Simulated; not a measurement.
## WS2 (Tungstenite): the HSE06 gap against the k mesh of the hybrid

Wanted: the cheapest k mesh of the hybrid that holds the HSE06 gap of WS2 (Tungstenite).

Method: DFT, HSE06, plane waves, PAW, in the unnamed code.

## (1) Set-up

The structure is hexagonal, space group P6_3/mmc (No. 194). The conventional cell has a = 3.153 Å, b = 3.153 Å, c = 12.323 Å, α = 90.00°, β = 90.00°, γ = 120.00°. Nearest to W lie 6 S at 2.40 Å. Nearest to S lie 3 W at 2.40 Å. Farther neighbours and most contacts between anions are not listed.

The cell and positions come from the Crystallography Open Database and are kept as given unless a step says otherwise. Spin-orbit coupling is left out unless a step names it. The default PAW set here is soft_2. Its files were made with PBE.

## (2) k mesh of the hybrid: 6×6×1

input.yaml reads:

```yaml
crystal:
  lattice:
    - [3.1532, 0.0, 0.0]
    - [-1.5766, 2.7307513032, 0.0]
    - [0.0, 0.0, 12.323]
  atoms:
    - { symbol: W, position: [0.3333333333, 0.6666666667, 0.25] }
    - { symbol: W, position: [0.6666666667, 0.3333333333, 0.75] }
    - { symbol: S, position: [0.3333333333, 0.6666666667, 0.6225] }
    - { symbol: S, position: [0.6666666667, 0.3333333333, 0.1225] }
    - { symbol: S, position: [0.3333333333, 0.6666666667, 0.8775] }
    - { symbol: S, position: [0.6666666667, 0.3333333333, 0.3775] }
kpoints:
  mp_grid: { grid: [6, 6, 1] }
  band_path:
    path:
      - [0.0, 0.0, 0.0]
      - [0.5, 0.0, 0.0]
      - [0.33333333, 0.33333333, 0.0]
      - [0.0, 0.0, 0.5]
      - [0.5, 0.0, 0.5]
      - [0.33333333, 0.33333333, 0.5]
      - [0.1666666667, 0.1666666667, 0.0]
    npoints: 1
hamiltonian:
  xc: hse06
scf:
  occupations: { method: fixed }
  n_extra_bands: 6
output:
  eigenvalues: true
```

Command:

```bash
$ dft run input.yaml --threads 2 --pin off --max-ram 92160MiB --backend cuda --events-out ev --progress --plain --runs-dir out --devices 1 --max-vram 13GiB  # rebuilt from the run's record
```

Numbers of over 12 decimals in the logs are rounded to 6 here.

Output:

```text
scf.n_extra_bands = 6 over 26 filled bands (N_el = 52.0): the run solves 32 bands
GPUs: using 1 of 1 available (devices: 1).
Engine: dft, x86_64-unknown-linux-gnu
Pseudopotentials: kind: paw
Pseudopotential: W, paw, valence charge 14, recommended cutoff 420 eV (normal), W.paw
Pseudopotential: S, paw, valence charge 6, recommended cutoff 420 eV (normal), S.paw
Functional definition: HSE06
  parameter a = 0.25
  parameter omega = 0.11/bohr
  exchange = pbe_x - a*pbe_x_sr(omega) + a*exact_x_sr(omega)
  correlation = pbe_c
davidson cushion auto → on  (no smearing: the cushion is to keep the highest requested band from converging to the state above it; pin scf.eigensolver.cushion to override)
device memory: the entry about to start is reckoned to put 1.1 GiB on a device that reports 59.8 GiB free (of which the cap on the GPU budget leaves the run 13.0 GiB)
GPU FFT provider: cuFFT
GPU libraries: cuBLAS 13.8.2, cuFFT 12.4.0, cuSOLVER 12.3.4
Crystal: 6 atoms, lattice volume = 106.108 Å³
Basis set: ecut = 420 eV, 2057 PW (Γ)
Bands: 32, of which v1, the nominal top of the filled ones, is band 26 counted from 1 (25 counted from 0)
Symmetry: 24 space group operations
Space group: P63/mmc (ITA 194), of the structure as read, at distance tolerance 4.7e-5 Å
k-points: 7 of 36
Non-local potential: W, projectors of the file, l = 0: 3, l = 1: 2, l = 2: 2, l = 3: 1
Non-local potential: S, projectors of the file, l = 0: 2, l = 1: 2, l = 2: 2
PAW form: soft (Blöchl's): semilocal exchange-correlation on the pseudo side does not see the compensation charge
PAW frozen core: W, regenerated for the run's functional, and the local potential with it (the file was generated under x = pbe(κ = 0.804, μ = 0.219515), c = pbe(β = 0.066725))
PAW frozen core: S, regenerated for the run's functional, and the local potential with it (the file was generated under x = pbe(κ = 0.804, μ = 0.219515), c = pbe(β = 0.066725))
PAW one-centre angular grid: W, 590 points (default); XC on 64 Gauss nodes
PAW one-centre angular grid: S, 110 points (default); XC on 64 Gauss nodes
Initial density: superposition of atomic densities (neutral atoms: chi_scale 0, normalization atom), corrected by the library's trained network
Initial wavefunctions: pseudopotential atomic-orbital guess
GPU buffer pool allocated for 51840 grid points (all kernels)
GPU transforms: local potential and band sums: pruned to the plane-wave sphere, on 24×24×81
Functional: x = pbe(κ = 0.804, μ = 0.219515), c = pbe(β = 0.066725), warm-up for x = pbe(κ = 0.804, μ = 0.219515) + 0.25 (exact − pbe) at short range (hse, ω = 0.207870 Å⁻¹), c = pbe(β = 0.066725); HSE06 as pw.x's `hse` composes it (authors' and Libxc's form: `xc: wpbeh`)
SCF iter   1: F=—  HF=-24382.690051 eV  |F-HF|=—  |Δ(HF+E_count)|=         —  Δρ=5.89e-3  dr2=2.05e-2  ethr=1.77e-3  ⟨swp⟩=6.0  Hψ=976  notcnv=0
preconditioner: auto → none  [insulator: Δε(μ)=0.962 eV  Ē_g=8.515 eV  n_scr=26 (ndim 8)  ℏωp=21.6 eV  f_vac=0.016]
SCF iter   2: F=—  HF=-24382.700471 eV  |F-HF|=—  |Δ(HF+E_count)|=   1.04e-2  Δρ=4.02e-3  dr2=3.79e-2  ethr=3.94e-5  ⟨swp⟩=4.4  Hψ=715  notcnv=0  defer=1
SCF iter   3: F=—  HF=-24382.697726 eV  |F-HF|=—  |Δ(HF+E_count)|=   2.74e-3  Δρ=2.44e-3  dr2=9.83e-3  ethr=3.94e-5  ⟨swp⟩=4.0  Hψ=605  notcnv=0
SCF iter   4: F=—  HF=-24382.698267 eV  |F-HF|=—  |Δ(HF+E_count)|=   5.41e-4  Δρ=1.05e-3  dr2=1.33e-3  ethr=1.89e-5  ⟨swp⟩=2.3  Hψ=500  notcnv=0
iter 5 solved again at ethr=3.32e-8 eV; its pass at ethr=2.56e-6 eV (dr2=1.73e-5 eV) is discarded
SCF iter   5: F=-24382.698631 eV  HF=-24382.698617 eV  |F-HF|=1.41e-5  |Δ(HF+E_count)|=   3.50e-4  Δρ=1.88e-4  dr2=1.68e-5  ethr=3.32e-8  ⟨swp⟩=3.4  Hψ=1131  notcnv=0
SCF 1 stopped early in 5 iterations: F = -24382.698631 eV  dr2 = 1.68e-5
  greatest PAW one-centre occupation: 0.999 electrons in one spin orbital (limit 2), on the W atom at site 1 (counted from 0), in its partial waves of l = 0
[...]
SCF iter   2: F=—  HF=-24386.829206 eV  |F-HF|=—  |Δ(HF+E_count)|=   2.83e-3  Δρ=5.45e-3  dr2=1.18e-1  ethr=3.23e-7  ⟨swp⟩=6.0  Hψ=1119  notcnv=0
SCF iter   3: F=—  HF=-24386.808596 eV  |F-HF|=—  |Δ(HF+E_count)|=   2.06e-2  Δρ=1.91e-3  dr2=5.24e-3  ethr=3.23e-7  ⟨swp⟩=5.7  Hψ=1016  notcnv=0
SCF iter   4: F=—  HF=-24386.820582 eV  |F-HF|=—  |Δ(HF+E_count)|=   1.20e-2  Δρ=1.27e-3  dr2=1.81e-3  ethr=3.23e-7  ⟨swp⟩=4.0  Hψ=880  notcnv=0
SCF iter   5: F=—  HF=-24386.820103 eV  |F-HF|=—  |Δ(HF+E_count)|=   4.79e-4  Δρ=4.20e-4  dr2=1.17e-4  ethr=3.23e-7  ⟨swp⟩=4.0  Hψ=774  notcnv=0
SCF iter   6: F=—  HF=-24386.820480 eV  |F-HF|=—  |Δ(HF+E_count)|=   3.77e-4  Δρ=1.55e-4  dr2=3.42e-5  ethr=1.58e-7  ⟨swp⟩=3.6  Hψ=668  notcnv=0
SCF iter   7: F=-24386.820471 eV  HF=-24386.820471 eV  |F-HF|=9.51e-8  |Δ(HF+E_count)|=   9.22e-6  Δρ=1.53e-5  dr2=1.48e-6  ethr=6.32e-8  ⟨swp⟩=3.0  Hψ=570  notcnv=0
SCF 2 stopped early in 7 iterations: F = -24386.820471 eV  dr2 = 1.48e-6
hybrid outer 1: dexx = +1.581e-2 eV, tail = 1.82e-5 eV
GPU FFT provider: cuFFT
GPU libraries: cuBLAS 13.8.2, cuFFT 12.4.0, cuSOLVER 12.3.4
GPU buffer pool allocated for 51840 grid points (all kernels)
GPU transforms: local potential and band sums: pruned to the plane-wave sphere, on 24×24×81
Exchange kernel: α = 0.2500, screened, ω = 0.2079 Å⁻¹, Wigner–Seitz truncation, v(0) = 1023.6323 eV·Å³, q-mesh 6×6×1, nearest image of the exchange supercell L = 12.32 Å, pair-density grid 15×15×54, without the augmentation charges, whose exchange is taken in its separable form by FFT convolution over the k-point mesh (sized by the pseudopotential files, 20×20×90 at the most), smooth part of the exact exchange by density-matrix convolution in up to 1.69 GiB of GPU memory as planned if the GPU has room (build and FFT work areas not counted)
Frozen-core exchange: fock
SCF iter   1: F=—  HF=-24386.820437 eV  |F-HF|=—  |Δ(HF+E_count)|=         —  Δρ=4.93e-5  dr2=1.24e-6  ethr=1.75e-7  ⟨swp⟩=3.0  Hψ=590  notcnv=0
preconditioner: auto → none  [insulator: Δε(μ)=1.504 eV  Ē_g=9.879 eV  n_scr=26 (ndim 8)  ℏωp=21.6 eV  f_vac=0.015]
iter 2 solved again at ethr=1.83e-10 eV; its pass at ethr=2.21e-9 eV (dr2=9.49e-8 eV) is discarded
SCF iter   2: F=—  HF=-24386.820437 eV  |F-HF|=—  |Δ(HF+E_count)|=   4.89e-7  Δρ=1.67e-5  dr2=1.63e-7  ethr=1.83e-10  ⟨swp⟩=2.1  Hψ=1160  notcnv=0
SCF iter   3: F=-24386.820437 eV  HF=-24386.820437 eV  |F-HF|=1.39e-8  |Δ(HF+E_count)|=   7.71e-7  Δρ=5.39e-6  dr2=2.52e-8  ethr=1.83e-10  ⟨swp⟩=4.0  Hψ=659  notcnv=0
SCF 3 converged in 3 iterations: F = -24386.820437 eV  dr2 = 2.52e-8
[...]
hybrid outer 2: dexx = +1.144e-6 eV, tail = 6.05e-8 eV, Δε = 1.07e-3 eV (about 5.79e-5 eV left of the loop's levels)
device memory: the entry about to start is reckoned to put 0.6 GiB on a device that reports 61.6 GiB free (of which the cap on the GPU budget leaves the run 13.0 GiB)
NSCF: frozen V_eff on 7 k-points
hybrid SCF converged: 2 outer / 10 inner (+5 warm-up), last move |dexx| = 1.14e-6 eV, tail = 6.05e-8 eV
Stability not checked: this state was not tested for a lower state beside it, because the functional holds exact exchange (a hybrid, or Hartree-Fock), whose exchange loop this test does not read (fock_operator; see scf.lower_state_search)
Free energy (F): -24386.820438 eV
Frozen-core exchange: fock
Harris-Foulkes:  -24386.820438 eV  (|F-HF|=1.39e-8)
Internal energy: -24386.820438 eV  (E = F + TS)
E sigma→0 (E₀):  -24386.820438 eV
Fermi energy:    11.448677 eV
--- Per-component energies (eV) ---
  E_band       = -458.885787
  E_kinetic    = 1330.193306
  E_local      = -3478.026932  (includes V_loc(G=0)·N_el)
  E_nonlocal   = 115.933934
  E_hartree    = 1378.871104
  E_xc         = -738.480606
  E_vxc        = -662.635035  (∫ρ·V_xc dr)
  E_exx        = -126.778681  (= α·E_x^exact, valence–valence)
  E_paw        = -19587.548429  (= ΣΔE_a)
  E_vpaw       = -268.540220  (= ΣTr[D̂ρ^β])
  E_aug_tail   = -0.000122  (compensation charges beyond the density's cutoff)
  E_ewald      = -3274.764942
  E_core_change = -6.219070  (= ΣΔE_core)
  E_smearing   = -0.000000  (= −TS)
  E_closure    = -0.000000  (closes the sum)
  Σ components = -24386.820438   (vs F -24386.820438, Δ=0.00e0)
--- Band table (eV; the first three rows and the last of 7) ---
  k-point 0: bands = [... 22 lower, 9.0061, 9.6234, 10.1138, 11.4487, 14.4563, 14.4563, 14.4636, 14.4636, ... 2 higher]
  k-point 1: bands = [... 22 lower, 8.7880, 9.6863, 10.0464, 10.5198, 13.6102, 14.0679, 14.3132, 14.3240, ... 2 higher]
  k-point 2: bands = [... 22 lower, 8.8472, 8.9862, 9.1799, 9.4754, 13.7015, 13.9850, 14.1649, 14.5425, ... 2 higher]
  k-point 6: bands = [... 22 lower, 8.0584, 8.0584, 10.6609, 10.8818, 13.2186, 13.2186, 14.1858, 15.5479, ... 2 higher]
```

Elapsed: 17 s, on 1 × NVIDIA H100 80GB HBM3 (shared by 6 runs) with 2 threads of AMD EPYC 7R13 (Zen 3), shared host; peak memory 1.2 GiB.

Reading the cycles: dr2 is the Hartree energy of the density residual (eV), the measure of convergence; HF is the Harris–Foulkes estimate of the energy, which meets the free energy F at convergence.

This step gave:

```yaml
gap: 1.504 eV
valence_top_at: Γ
conduction_bottom_at: k = (0.167, 0.167, 0.000)
least_direct_gap: 2.337 eV
exact_exchange_fraction: 0.25
```

The gap is indirect, with the least direct gap 0.83 eV higher.

## (3) k mesh of the hybrid: 6×6×2

Changes to input.yaml since step 2:

```diff
@@ -13,3 +13,3 @@
 kpoints:
-  mp_grid: { grid: [6, 6, 1] }
+  mp_grid: { grid: [6, 6, 2] }
   band_path:
```

Output:

```text
[...]
GPUs: using 1 of 1 available (devices: 1).
[...]
GPU FFT provider: cuFFT
GPU libraries: cuBLAS 13.8.2, cuFFT 12.4.0, cuSOLVER 12.3.4
Crystal: 6 atoms, lattice volume = 106.108 Å³
Basis set: ecut = 420 eV, 2057 PW (Γ)
Bands: 32, of which v1, the nominal top of the filled ones, is band 26 counted from 1 (25 counted from 0)
[... 1 set-up line as in the run before ...]
[...]
k-points: 14 of 72
[...]
Fermi energy:    11.446487 eV
[...]
--- Band table (eV; the first three rows and the last of 14) ---
  k-point 0: bands = [... 22 lower, 9.0040, 9.6272, 10.1106, 11.4465, 14.4546, 14.4546, 14.4593, 14.4593, ... 2 higher]
  k-point 1: bands = [... 22 lower, 8.9730, 8.9730, 11.0778, 11.0778, 14.4405, 14.4405, 14.4405, 14.4405, ... 2 higher]
  k-point 2: bands = [... 22 lower, 8.7854, 9.6873, 10.0426, 10.5167, 13.6049, 14.0641, 14.3119, 14.3216, ... 2 higher]
  k-point 13: bands = [... 22 lower, 7.8677, 7.8677, 10.7592, 10.7592, 13.2163, 13.2163, 14.7602, 14.7602, ... 2 higher]
[key lines of the parts left out:]
Free energy (F): -24386.849043 eV
```

Run time: 15 s. Hardware: 1 × NVIDIA H100 80GB HBM3 (shared by 6 runs) with 2 threads; peak memory 1.3 GiB; 24 s of CPU time.

Numbers from this step:

- gap: 1.501 eV
- valence top at: Γ
- conduction bottom at: k = (0.167, 0.167, 0.000)
- least direct gap: 2.335 eV

The gap is 1.501 eV, −0.003 eV from the run before at this level.

## (4) The series

Differences are against the last row; a negative gap means that bands overlap, and a run with a band path holds that path's time. Times are wall times on 1 × NVIDIA H100 80GB HBM3 (shared by 6 runs) with 2 threads of AMD EPYC 7R13 (Zen 3), shared host, good to a factor of about two.

```
k mesh of the hybrid  gap (eV)  direct gap (eV)  gap error (eV)  energy error (meV/atom)  irreducible k  time
               6×6×1     1.504            2.337          +0.003                     +4.8              7  17 s
               6×6×2     1.501            2.335          +0.000                     +0.0             14  15 s
```

## (5) Outcome

- 6×6×1: 1.504 eV
- 6×6×2: 1.501 eV

What this shows: The gap holds to 0.02 eV from 6×6×1 on, the cheapest setting tried. At 6×6×1 the gap is off by +0.003 eV and the energy by +5 meV/atom. The gap is read over the mesh and added points near the edges, so meshes differ mainly through the density and, for a hybrid, the exchange operator.

[Paths, hosts, dates, memory and timing lines, banners, echoed tables and standing remarks are left out of the program output.]

[Logs are printed without paths, hosts, clocks, repeated set-up lines and the standing remarks that a program may print on its own settings, such as how far it seeks lower states.]

[Runs of the session that timed out or met a known fault of the program may be left out.]

[Cells called generated may have been cut or substituted from an entry of the Crystallography Open Database or the Materials Project.]

[Hosts, paths, dates, database ids (printed as entryN), source tags and the programs' standing remarks are cut or masked in the printed files.]
